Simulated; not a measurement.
# CaO (Fm-3m): Lu_Ca, q = 0, part 2 of 2

How does the lattice of CaO (Fm-3m) respond to Lu_Ca at charge 0, and which states lie at the filling edge? The model is a cell of 54 host atoms with 1 Ca taken out and 1 Lu put in.

Plane-wave PAW DFT, r2SCAN; relaxation and single points of a defect supercell.

So far: The structure; Relaxation, r2SCAN.

## Step 3: Single point on the relaxed structure

Level of this step: plane-wave PAW DFT, r2SCAN; single point of a neutral defect supercell on the structure relaxed with r2SCAN; PAW set soft_1.

The relaxed structure is kept and the sampling changed to a 2×2×2 shifted mesh. This run also reports how far each state near the gap is spread, and the spin density at the nuclei.

The sampling is now a 2×2×2 shifted mesh.

q0_M1.point/input.yaml reads:

```yaml
crystal:
  checkpoint: "../q0_M1.relax.run"
  host: checkpoint
basis:
  ecutwfc: 500
  xc_grid: 2
hamiltonian:
  xc: r2scan
  pseudopotentials: { kind: paw, paw: { folder: soft_1 } }
kpoints:
  mp_grid: { grid: [2, 2, 2], shift: [0.5, 0.5, 0.5] }
magnetization:
  spin_polarized: true
  initial_magnetization: 1
  spin_locking: { lock_magnetization: hard }
scf:
  occupations: { method: fermi_dirac, width: 0.01 }
  max_iter: 80
output:
  forces: true
  eigenvalues: true
  charged_corrections:
    epsilon: 3.85
    static_epsilon: 16.67
    defect_position: [0.666667, 0.666667, 0.333333]
  eigenstates: { localisation: true }
  populations: true
  efg: {}
  band_densities: [{ bands: [v1, v1] }, { bands: [c1, c1] }]
  write_density: true
  write_potential: true
  volumetric_format: npy
checkpoint:
  read: "../q0_M1.relax.run"
  write: "../q0_M1.point.run"
  compress: false
  write_wavefunctions: false
  write_every: 100000
```

Run with:

```
dft run input.yaml --threads 4 --pin off --max-ram 7536MiB --backend cpu --events-out ev --progress --plain --runs-dir out
```

Numbers of over 12 decimals in the logs are rounded to 6 here.

The program printed:

```text
[...]
crystal.checkpoint: the structure is that of <dir>, a `relax` run, at its step 8: its result, under r2scan at a charge of 0 e; 54 atoms read, 0 with a starting moment; crystal.structure_sha256 for this input is
Lu: projections on atomic orbitals take those of the free atom [Kr 4d10] 4f14 5s2 5p6 5d1 6s2, of charge +0.00 (hamiltonian.pseudopotentials.projection_atoms); the dataset's partial waves leave at most 4.6e-5 of an orbital's norm unspanned inside its sphere
Lu: output.efg is read without spin–orbit coupling, which moves field gradients at and beside such atoms by some per cent and up to a factor of two; PAW files take it under magnetization.noncollinear and magnetization.spin_orbit
[...]
Crystal: 54 atoms, lattice volume = 744.345 Å³
Basis set: ecut = 500 eV, 18883 PW (Γ), exchange–correlation on 150×150×150 points (8 copies of the dense FFT grid, shifted against one another)
Bands: 278, of which v1, the nominal top of the filled ones, is band 224 counted from 1 (223 counted from 0)
Symmetry: 1 space group operations
[...]
k-points: 4 of 8 (time reversal used)
[...]
Stability of the state it starts from, as read at its close in the collinear treatment: not read, because the mixer in use, unlike msr1, does not test its closes by its own steps (another_mixer); its run was given moments
Starting moments: Σ|m| = 1 μB on 54 of 54 sites; this step starts from the density that it was given
[...]
SCF iter  10: F=-77562.550410 eV  HF=-77562.550410 eV  |F-HF|=3.19e-9  |Δ(HF+E_count)|=   1.37e-8  Δρ=7.57e-7 (↑7.42e-7 ↓7.57e-7)  dr2=6.84e-9  dr2_τ=2.83e-10  dr2_m=5.92e-11  M=1.000 μB ∫|m|=1.122 μB  ethr=7.86e-12  ⟨swp⟩=6.0  Hψ=10879  notcnv=0
SCF 1 converged in 10 iterations: F = -77562.550410 eV  dr2 = 6.84e-9
[...]
this state was not tested for a lower state beside it, because the mixer in use, unlike msr1, does not test its closes by its own steps (another_mixer; see scf.mixing.algorithm and scf.lower_state_search)
SCF converged after 10 iterations
Magnetization: 1.0000 μB (224.0000 up, 223.0000 down)
Absolute magnetization: 1.1245 μB (∫|ρ↑−ρ↓|, with the PAW one-centre terms)
[...]
Per-site moments (μB) at R_I (Å): [(0.015763, 0.986385), (-0.00107493, 0.984805), (0.012231, 0.988271), [... 51 left out ...]
Free energy (F): -77562.550410 eV
[...]
Internal energy: -77562.547632 eV  (E = F + TS)
E sigma→0 (E₀):  -77562.549021 eV
Entropy (-TS):   -0.002778 eV (-0.051 meV/atom)
Fermi energy:    12.167706 (↑ 12.264274, ↓ 9.827251) eV
[...]
--- Forces (eV/Å), atoms counted from 1 ---
  atom   1  Ca    -0.05677598     0.01596124     0.00916218
  atom   2  O      0.04056661    -0.02575715    -0.02783861
  [... 18 atoms left out ...]
  atom  21  Ca    -0.00177914    -0.00090414     0.00102455
  [... 6 atoms left out ...]
  atom  28  O      0.03977109    -0.00928658    -0.02364076
  [... 3 atoms left out ...]
  atom  32  O     -0.02278747    -0.01062242     0.03803439
  [... 1 atom left out ...]
  atom  34  O      0.01039657     0.02314256    -0.04003867
  atom  35  Ca     0.01102837    -0.01627103    -0.01216816
  [... 1 atom left out ...]
  atom  37  Ca     0.01554109    -0.00927274     0.01161650
  [... 6 atoms left out ...]
  atom  44  O     -0.01256697     0.02864884    -0.01077781
  [... 1 atom left out ...]
  atom  46  O     -0.02795386     0.01064989     0.01051659
  [... 3 atoms left out ...]
  atom  50  O      0.00954491    -0.03792893     0.02295245
  atom  51  Lu    -0.00335091    -0.00263390     0.00403135
  [... 3 atoms left out ...]
  max |Σ_I F_I| component: 2.43e-2 eV/Å
--- PAW observables at the nuclei: V_zz in 10²¹ V/m², potentials from the cell's mean, atoms counted from 1 ---
  [... 40 lines on atoms farther from the defect left out ...]
  atom  21  Ca V_zz =    +0.680045   η = 0.2162   by run symmetry: allowed
            electrostatic potential = -2217.068418 V   contact ρ = 41613.820334 e/Å³   contact ρ_s (e/Å³): all electrons -0.029261, valence -0.006920
  [... 12 lines on atoms farther from the defect left out ...]
  atom  28  O  V_zz =    +0.770672   η = 0.1089   by run symmetry: allowed
[...]
atom  32  O  V_zz =    +0.777562   η = 0.1053   by run symmetry: allowed
[...]
atom  34  O  V_zz =    +0.772923   η = 0.1075   by run symmetry: allowed
[...]
atom  35  Ca V_zz =    +0.730040   η = 0.1783   by run symmetry: allowed
[...]
atom  37  Ca V_zz =    +0.731833   η = 0.1773   by run symmetry: allowed
[...]
atom  44  O  V_zz =    +0.779726   η = 0.1305   by run symmetry: allowed
[...]
atom  46  O  V_zz =    +0.776832   η = 0.1271   by run symmetry: allowed
[...]
atom  50  O  V_zz =    +0.776696   η = 0.1105   by run symmetry: allowed
[...]
atom  51  Lu V_zz =    -0.298032   η = 0.0843   by run symmetry: allowed
[...]
--- Band table (eV; the first three rows and the last of 8) ---
[...]
[... further k-points left out ...]
--- Löwdin populations: 54 sites ---
  site symbol       q [e]    m [muB]
     0     Ca      8.3349     0.0010
     1      O      7.3648    -0.0020
  [... 18 atoms left out ...]
    20     Ca      8.3209     0.0017
  [... 6 atoms left out ...]
    27      O      7.1887    -0.0016
  [... 3 atoms left out ...]
    31      O      7.1893    -0.0016
  [... 1 atom left out ...]
    33      O      7.1892    -0.0016
    34     Ca      8.3220     0.0019
  [... 1 atom left out ...]
    36     Ca      8.3221     0.0019
  [... 6 atoms left out ...]
    43      O      7.1893    -0.0016
  [... 1 atom left out ...]
    45      O      7.1893    -0.0016
  [... 3 atoms left out ...]
    49      O      7.1889    -0.0016
    50     Lu     24.2640     0.0827
  [... 3 atoms left out ...]
  spilling = 0.018802 (of n_electrons = 447.000000)
--- Band densities, each state counted as filled ---
  window                                       electrons  max residual (eV)  cut levels
  bands: [v1, v1]                    1.000000 + 1.000000             3.1e-4           0
  bands: [c1, c1]                    1.000000 + 1.000000             2.9e-4           0
```

Elapsed: 4.8 min, on 4 threads of Intel Xeon Platinum 8259CL at 2.50GHz (Skylake/Cascade Lake), shared host; peak memory 5.6 GiB; 18 min of CPU time.

Reading the cycles: dr2 is the Hartree energy of the density residual (eV), the measure of convergence; HF is the Harris–Foulkes estimate of the energy, which meets the free energy F at convergence.

Under r2SCAN at a 2×2×2 shifted mesh the largest force component on this structure is 0.06 eV/Å.

From eigenstates.tsv, first k-point; energies on the run's zero. The participation number counts the atoms that a state is spread over, of 54; bands count from 0.

```tsv
spin	band	energy (eV)	occupation	participation	largest share on	share
down	217	7.287	1.00	20.3	O16	0.07
down	218	7.290	1.00	21.9	O52	0.10
down	219	7.294	1.00	22.4	O26	0.09
down	220	7.429	1.00	28.7	O26	0.05
down	221	7.574	1.00	29.0	O26	0.05
down	222	7.575	1.00	28.9	O26	0.05
down	223	12.307	0.00	45.1	Lu51	0.04
down	224	12.325	0.00	45.2	Lu51	0.04
down	225	12.351	0.00	45.3	Lu51	0.04
down	226	12.809	0.00	45.1	Ca9	0.03
down	227	12.826	0.00	45.1	Ca3	0.03
up	218	7.290	1.00	21.9	O52	0.10
up	219	7.294	1.00	22.5	O26	0.09
up	220	7.428	1.00	28.8	O26	0.05
up	221	7.576	1.00	29.0	O26	0.05
up	222	7.577	1.00	28.9	O26	0.05
up	223	12.252	0.78	45.0	Lu51	0.04
up	224	12.277	0.21	45.0	Lu51	0.04
up	225	12.309	0.01	45.1	Lu51	0.04
up	226	12.770	0.00	45.0	Ca9	0.03
up	227	12.775	0.00	45.0	Ca27	0.03
up	228	12.791	0.00	45.2	Ca5	0.03
```

Valence electrons by atom (Löwdin), nearest atoms first, with the excess over far atoms of the same element, which can also hold differences between inequivalent host sites (the log counts sites from 0):

```tsv
atom	distance from the centre (Å)	electrons	excess
Lu51	0.00	24.264	-
O50	2.28	7.189	-0.176
O32	2.28	7.189	-0.175
O28	2.28	7.189	-0.176
O34	2.28	7.189	-0.175
O44	2.28	7.189	-0.175
O46	2.28	7.189	-0.175
Ca21	3.40	8.321	-0.014
```

The atoms' spheres hold 0.35 of the 1 μB, none over 0.02 μB.

Isotropic hyperfine couplings from the contact spin densities (Fermi contact term with core polarisation, no dipolar part), the largest:

```tsv
atom	isotope	distance from the centre (Å)	contact spin density (e/Å³)	A (MHz)
Lu51	175Lu	0.00	-0.244	-18.5
Ca7	43Ca	4.80	-0.0377	1.7
Ca11	43Ca	4.80	-0.0377	1.7
Ca19	43Ca	4.80	-0.0377	1.7
Ca23	43Ca	4.80	-0.0377	1.7
Ca29	43Ca	4.80	-0.0376	1.7
Ca1	43Ca	4.80	-0.0376	1.7
Ca53	43Ca	3.41	-0.0323	1.4
Ca49	43Ca	3.41	-0.0323	1.4
Ca15	43Ca	3.41	-0.0319	1.4
```

Electrostatic potential energy in the ac plane at fractional y = 0.667, through the centre, with atoms of Ca and Lu within 0.45 Å of it. With pseudopotentials it is smooth inside the atoms' cores, unlike the true potential.

Ten even steps from '0' (-58 eV) to '9' (12 eV), each cell a mean:
```
01489998510268999730037999962
54689999864478999985457999997
88899999998889999999888999999
99999999999999999999999999999
99999999999999999999999999999
89999987678999998767899999877
36899986224799998422589999742
02699996100489998500158999730
01589998510269999741037999962
54689999865578999986457999997
88899999998889999999888999999
99999999999999999999999999999
99999999999999999889999999999
89999987678999997656899999877
36899986224799997301479999742
02699996100489997300048999730
01489998510269999620016899972
54689999864578999974236899997
88899999998889999998778999999
99999999999999999999999999999
99999999999999999999999999999
89999997778999998777999999877
36899986324799998523589999742
02699996200389998500158999730
```
Columns run along a (10.2 Å; values clipped at the 3rd and 97th percentile), rows up along c (10.2 Å). Atoms in or near the plane, at fractional coordinates: Ca at (0.00, 0.00), Ca at (0.00, 0.33), Ca at (0.00, 0.67), Ca at (0.33, 0.00), Ca at (0.33, 0.33), Ca at (0.33, 0.67), Ca at (0.67, 0.00), Lu at (0.67, 0.33), Ca at (0.67, 0.67).

Valence density in the ac plane at fractional y = 0.667, through the centre, with atoms of Ca and Lu within 0.45 Å of it. It is the smooth field of the valence electrons, not physical close to the nuclei.

Ten steps, logarithmic in the rise over the least value, from '_' (0 e/Å³) to '@' (40 e/Å³), each cell a mean:
```
++++--..______..--++++++::________::==++++==::________::==
--==--..________..::==--::__________..--==--..__________::
__....______________......______________....______________
__________________________________________________________
__________________________________________________________
..____________..::::..__________..::::::____________..::::
==::________..--==++==::________..--++==--..________::==++
**++::________::++**++==..______..--++**++--..______..==++
++++--..______..--++++++::________..==++++==::________::==
--==--..________..::----::__________..--==--..__________::
__....________________..________________....______________
__________________________________________________________
__________________________________________________________
..____________..::::..__________..----::..__________..::::
==::________..--==++==..________::++####++..________::==++
**++::________::++**++==..______..++%%@@%%++..______..==++
++++--..______..--++++++::________::**%%%%**--________::==
--==--..________..::----::__________::==++==::__________::
__....______________....________________......____________
__________________________________________________________
__________________________________________________________
..____________..::::..____________::::..____________..::::
==::________..--==++==::________..--====--..________::==++
**++::________::++**++==..______..--++**++--..______..==++
```
Columns run along a (10.2 Å), rows up along c (10.2 Å). Atoms in or near the plane, at fractional coordinates: Ca at (0.00, 0.00), Ca at (0.00, 0.33), Ca at (0.00, 0.67), Ca at (0.33, 0.00), Ca at (0.33, 0.33), Ca at (0.33, 0.67), Ca at (0.67, 0.00), Lu at (0.67, 0.33), Ca at (0.67, 0.67).

## Step 4: A twin run

A result that moves with a numerical setting isn't converged in it, so settings are changed against the first run's last step.

q0_M1.try0/input.yaml reads:

```yaml
crystal:
  lattice:
    - [0.0, 7.19307716, 7.19307716]
    - [7.19307716, 0.0, 7.19307716]
    - [7.19307716, 7.19307716, 0.0]
  atoms:
    - { symbol: Ca, position: [0.000187, 0.00050675, -8.272e-05] }
    - { symbol: O, position: [0.16774616, 0.16599552, 0.16591646] }
[... 10 atom lines left out ...]
    - { symbol: Ca, position: [0.00143714, 0.66649794, -0.00130892] }
[... 7 atom lines left out ...]
    - { symbol: Ca, position: [0.33219157, 0.00112547, 0.33336398] }
[... 6 atom lines left out ...]
    - { symbol: O, position: [0.50884942, 0.50763803, 0.49147047] }
[... 3 atom lines left out ...]
    - { symbol: O, position: [0.50792112, 0.82478108, 0.17524761] }
[... 1 atom line left out ...]
    - { symbol: O, position: [0.50854656, 0.8254224, 0.49146208] }
    - { symbol: Ca, position: [0.33224315, 0.66628578, 0.66824448] }
[... 1 atom line left out ...]
    - { symbol: Ca, position: [0.66703158, 0.00107376, -0.00152374] }
[... 1 atom line left out ...]
    - { symbol: Ca, position: [0.6672707, 0.00148765, 0.33260653] }
[... 4 atom lines left out ...]
    - { symbol: O, position: [0.82523946, 0.50813749, 0.17458082] }
[... 1 atom line left out ...]
    - { symbol: O, position: [0.82520715, 0.5080464, 0.49216492] }
[... 3 atom lines left out ...]
    - { symbol: O, position: [0.82566457, 0.824483, 0.175242] }
    - { symbol: Lu, position: [0.666873, 0.66640473, 0.33341048] }
[... 2 atom lines left out ...]
    - { symbol: O, position: [0.83412362, 0.83255022, 0.83375879] }
  host:
    repeats: [3, 3, 3]
    atoms:
      - { symbol: Ca, position: [0.0, 0.0, 0.0] }
      - { symbol: O, position: [0.5, 0.5, 0.5] }
basis:
  ecutwfc: "200 eV"
  xc_grid: 2
hamiltonian:
  xc: r2scan
  pseudopotentials: { kind: paw, paw: { folder: soft_1 } }
kpoints:
  mp_grid: { grid: [1, 1, 1], shift: [0.25, 0.25, 0.25] }
magnetization:
  spin_polarized: true
  initial_magnetization: 1
  spin_locking: { lock_magnetization: hard }
scf:
  occupations: { method: fixed }
  max_iter: 80
output:
  forces: true
  eigenvalues: true
  charged_corrections:
    epsilon: 3.85
    static_epsilon: 16.67
    defect_position: [0.666667, 0.666667, 0.333333]
```

The program printed:

```text
[...]
Warning: basis.ecutwfc = 200 eV is below the records' recommended 500 eV, and the density's cutoff is lower with it unless basis.ecutrho_ratio is high enough to keep the records' density cutoff: compare with a run at a higher cutoff
[...]
Crystal: 54 atoms, lattice volume = 744.345 Å³
Basis set: ecut = 200 eV, 4813 PW (Γ), exchange–correlation on 96×96×96 points (8 copies of the dense FFT grid, shifted against one another)
Bands: 278, of which v1, the nominal top of the filled ones, is band 224 counted from 1 (223 counted from 0)
Symmetry: 1 space group operations
[...]
k-points: 1
[...]
Starting moments: Σ|m| = 1 μB on 54 of 54 sites
[...]
SCF iter   1: F=—  HF=-77411.035849 eV  |F-HF|=—  |Δ(HF+E_count)|=         —  Δρ=8.72e-2 (↑8.72e-2 ↓8.60e-2)  dr2=1.27e2  dr2_τ=1.20e0  dr2_m=1.03e-2  M=1.000 μB ∫|m|=1.004 μB  β_m=1.20  ethr=3.10e-3  ⟨swp⟩=4.0  Hψ=1750  notcnv=0  defer=96
[...]
SCF iter  15: F=-77384.477520 eV  HF=-77384.477520 eV  |F-HF|=2.76e-9  |Δ(HF+E_count)|=   6.27e-9  Δρ=1.03e-6 (↑9.71e-7 ↓1.03e-6)  dr2=1.48e-8  dr2_τ=5.03e-10  dr2_m=1.26e-10  M=1.000 μB ∫|m|=1.123 μB  ethr=1.13e-11  ⟨swp⟩=3.0  Hψ=1238  notcnv=0
SCF 1 converged in 15 iterations: F = -77384.477520 eV  dr2 = 1.48e-8
[...]
SCF converged after 15 iterations
Magnetization: 1.0000 μB (224.0000 up, 223.0000 down)
Absolute magnetization: 1.1267 μB (∫|ρ↑−ρ↓|, with the PAW one-centre terms)
[...]
Per-site moments (μB) at R_I (Å): [(0.014421, 0.986385), (-0.000748459, 0.984805), (0.010368, 0.988271), [... 51 left out ...]
Free energy (F): -77384.477520 eV
[...]
Internal energy: -77384.477520 eV  (E = F + TS)
E sigma→0 (E₀):  -77384.477520 eV
Fermi energy:    12.627653 (↑ 12.627653, ↓ 7.839752) eV
[...]
--- Forces (eV/Å), atoms counted from 1 ---
  atom   1  Ca     0.00622943     0.00186454     0.22222491
  atom   2  O     -0.03452053     0.01486504     0.01562153
  [... 18 atoms left out ...]
  atom  21  Ca     0.03645987    -0.03833267    -0.00022019
  [... 6 atoms left out ...]
  atom  28  O     -0.05425458    -0.02974282     0.45687680
  [... 3 atoms left out ...]
  atom  32  O     -0.01458221     0.45268048    -0.05484971
  [... 1 atom left out ...]
  atom  34  O     -0.45198238     0.01492232     0.05468492
  atom  35  Ca     0.02935392     0.00714792    -0.02596362
  [... 1 atom left out ...]
  atom  37  Ca    -0.00834182    -0.02764023     0.02422064
  [... 6 atoms left out ...]
  atom  44  O      0.45550233    -0.04413582    -0.02917208
  [... 1 atom left out ...]
  atom  46  O      0.04431630    -0.45603388     0.02828632
  [... 3 atoms left out ...]
  atom  50  O      0.03094125     0.05467564    -0.45948779
  atom  51  Lu    -0.00501839    -0.00341434     0.00625563
  [... 3 atoms left out ...]
  max |Σ_I F_I| component: 5.82e-2 eV/Å
--- Band table (eV) ---
[...]
```

Run time: 28 s. Hardware: 4 threads; peak memory 1.2 GiB.

The run converged with other settings, drawn as a test and not checked for convergence; the results below rest on the first set.

What was changed: basis.ecutwfc = "200 eV" (was 500).

From the caveats of place-levels on the r2SCAN run of this state at a 2×2×2 shifted mesh, each cut to its opening words:

- charge 0 (1 μB): a band-filling correction moves a carrier to the host's band edge, which changes its energy by -0.067 eV
- charge 0 (1 μB): its alignment with the host at atomic sites is doubtful: the cell is too small to show whether the defect's potential has decayed: take a larger one
- charge 0 (1 μB): its moments are held at its close (magnetization.spin_locking), by a field of 0.090 eV a Bohr magneton, and its energy and levels are of the state that this [...]
- charge 0 (1 μB): flagged: stability check not made

## Step 5: Summary of results

```yaml
charge: 0
total_moment: 1.00 μB, locked in the input
energy_gained_in_the_first_finished_relaxation_of_this_state_as_set_up: 1.15 eV, from the randomly displaced start
largest_displacement_from_the_ideal_sites: 0.12 Å
neighbours_of_lu51: O 2.28, O 2.28, O 2.28, O 2.28, O 2.28, O 2.28 Å
move_of_lu51_off_its_site: 0.00 Å
states_at_the_filling_edge: filled in part
```

What this shows: At charge 0 the cell relaxes by 1.15 eV from its start (a figure that depends in part on that start) in its first finished relaxation; after the last one (r2SCAN) atoms stand up to 0.12 Å from the ideal sites. place-levels (r2SCAN) holds charge 0 at 1 μB, and puts (+1/0) at 4.23 eV (with band filling) above the valence top, with a gap of 4.20 eV. The energy fell by 1.148 eV from the randomly displaced start; against the sites as typed, O50 ends farthest off, by 0.12 Å, once the mean shift is taken out. Under r2SCAN at a 2×2×2 shifted mesh, some levels at the filling edge are filled in part, under a smearing of 0.01 eV. Under r2SCAN at a 2×2×2 shifted mesh, the place-levels run that reads this state adds a band-filling term of -0.07 eV, which it does where it finds carriers beyond a band edge of the host. Under r2SCAN the spin or a carrier reads as spread out; as far as it is, those hyperfine couplings shrink as the cell grows and aren't those of a centre alone. Limits: r2SCAN makes the gap too small and tends to spread out bound carriers; spin–orbit coupling, which can matter with heavy atoms, is left out.

[Logs are printed without paths, hosts, clocks, repeated set-up lines and the standing remarks that a program may print on its own settings, such as how far it seeks lower states.]

[Hosts, paths, dates, database ids (printed as entryN), source tags and the programs' standing remarks are cut or masked in the printed files.]

[A defect's name tells the site on which it was built; relaxed atoms can leave that site.]

[For some hosts the program warned that the k-mesh of the response run may be too coarse for force constants and the static dielectric constant; such warnings are not shown here.]
